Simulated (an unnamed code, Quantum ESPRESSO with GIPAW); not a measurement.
# What 19F and 89Y NMR sees in a model substituted crystal

The structure was built from a prototype and need not be the compound's stable phase.

The model is La3YF12, made from LaF3: 1 of 4 La replaced by Y at random, relaxed by DFT.

```xyz
16
Lattice="1.7878 6.6530 6.8578 5.0080 1.4167 6.8474 5.0204 6.6536 1.6087" Properties=species:S:1:pos:R:3 pbc="T T T"
La    5.4102    3.9916    8.3145
La    6.3572   10.1909    9.1905
La    3.4667    6.6035    5.6807
Y     7.4853    6.9220    6.3225
F     3.9285    5.0674    3.9547
F     9.8956   12.0923   11.7188
F     5.7583    7.7280    4.9706
F     5.2916    8.5004   10.4347
F     7.4208    5.4962    8.2635
F     3.2652    4.9807    7.4826
F     4.0353    7.9909    7.5247
F     8.2505    9.4707   10.6237
F     6.3526   11.8253    7.2123
F     5.6142    5.6377    6.4754
F     6.9767    8.4876    7.7377
F     4.8631    2.6540    6.4603
```

Atoms are numbered through the whole cell, in this order.

```tsv
atom	surroundings	further	mean bond (Å)
Y4	Y[7]	nearest cations 8 La	2.266
F5	F bound to La2	-	2.338
F6	F bound to LaY	-	2.270
F7	F bound to La2Y	-	2.475
F8	F bound to LaY	-	2.280
F9	F bound to La2Y	-	2.442
F10	F bound to La3	-	2.449
F11	F bound to La2	-	2.369
F12	F bound to La3	-	2.486
F13	F bound to La2Y	-	2.476
F14	F bound to La2Y	-	2.412
F15	F bound to LaY	-	2.247
F16	F bound to La2	-	2.359
```

**Question.** What NMR parameters does DFT with PBE give for these sites (GIPAW shieldings, PAW field gradients)?

σ_iso holds no macroscopic shape term. These nuclei have spin ½ and no quadrupolar coupling.

```tsv
atom	σ_iso (ppm)
Y4	2703.3
F5	-16.4
F6	78.4
F7	119.1
F8	85.8
F9	91.2
F10	45.3
F11	-3.1
F12	58.7
F13	130.2
F14	100.2
F15	47.7
F16	-12.3
```

One random arrangement in a small cell stands for the disorder here; a real sample averages over many. Spin-orbit coupling is missing, which matters for the heavy atoms and their light neighbours. Semilocal functionals place the empty d states (for La the 4f) of La and Y too low, which deshields neighbouring O and F too much. The k mesh (2×2×2, shifted) is coarse and was not converged for this cell.

Simulated data, not a measurement (program: the unnamed code and Quantum ESPRESSO with GIPAW).

Wall times in the study that this comes from, which may hold more runs than are used here (PBE, La3YF12, 16 atoms, k-mesh 2×2×2, cutoff 75 Ry), all on 4 MPI ranks of Arm Neoverse V2, shared host:

| program | run | wall time |
| --- | --- | --- |
| Quantum ESPRESSO's pw.x | SCF | 3.1 min |
| Quantum ESPRESSO's gipaw.x | NMR shieldings | 28 min |

Each time is that of one step. Some steps read the files of earlier runs, which need not all be listed here.

[Logs are printed without paths, hosts, clocks, repeated set-up lines and the standing remarks that a program may print on its own settings, such as how far it seeks lower states.]

[Hosts, paths, dates, database ids (printed as entryN), source tags and the programs' standing remarks are cut or masked in the printed files.]

[Where a shifted k mesh is named, it is that of the shielding runs; field gradients and relaxations by the unnamed code can have run on the unshifted mesh.]

[This study's Quantum ESPRESSO runs used a patched development version (8.0dev).]
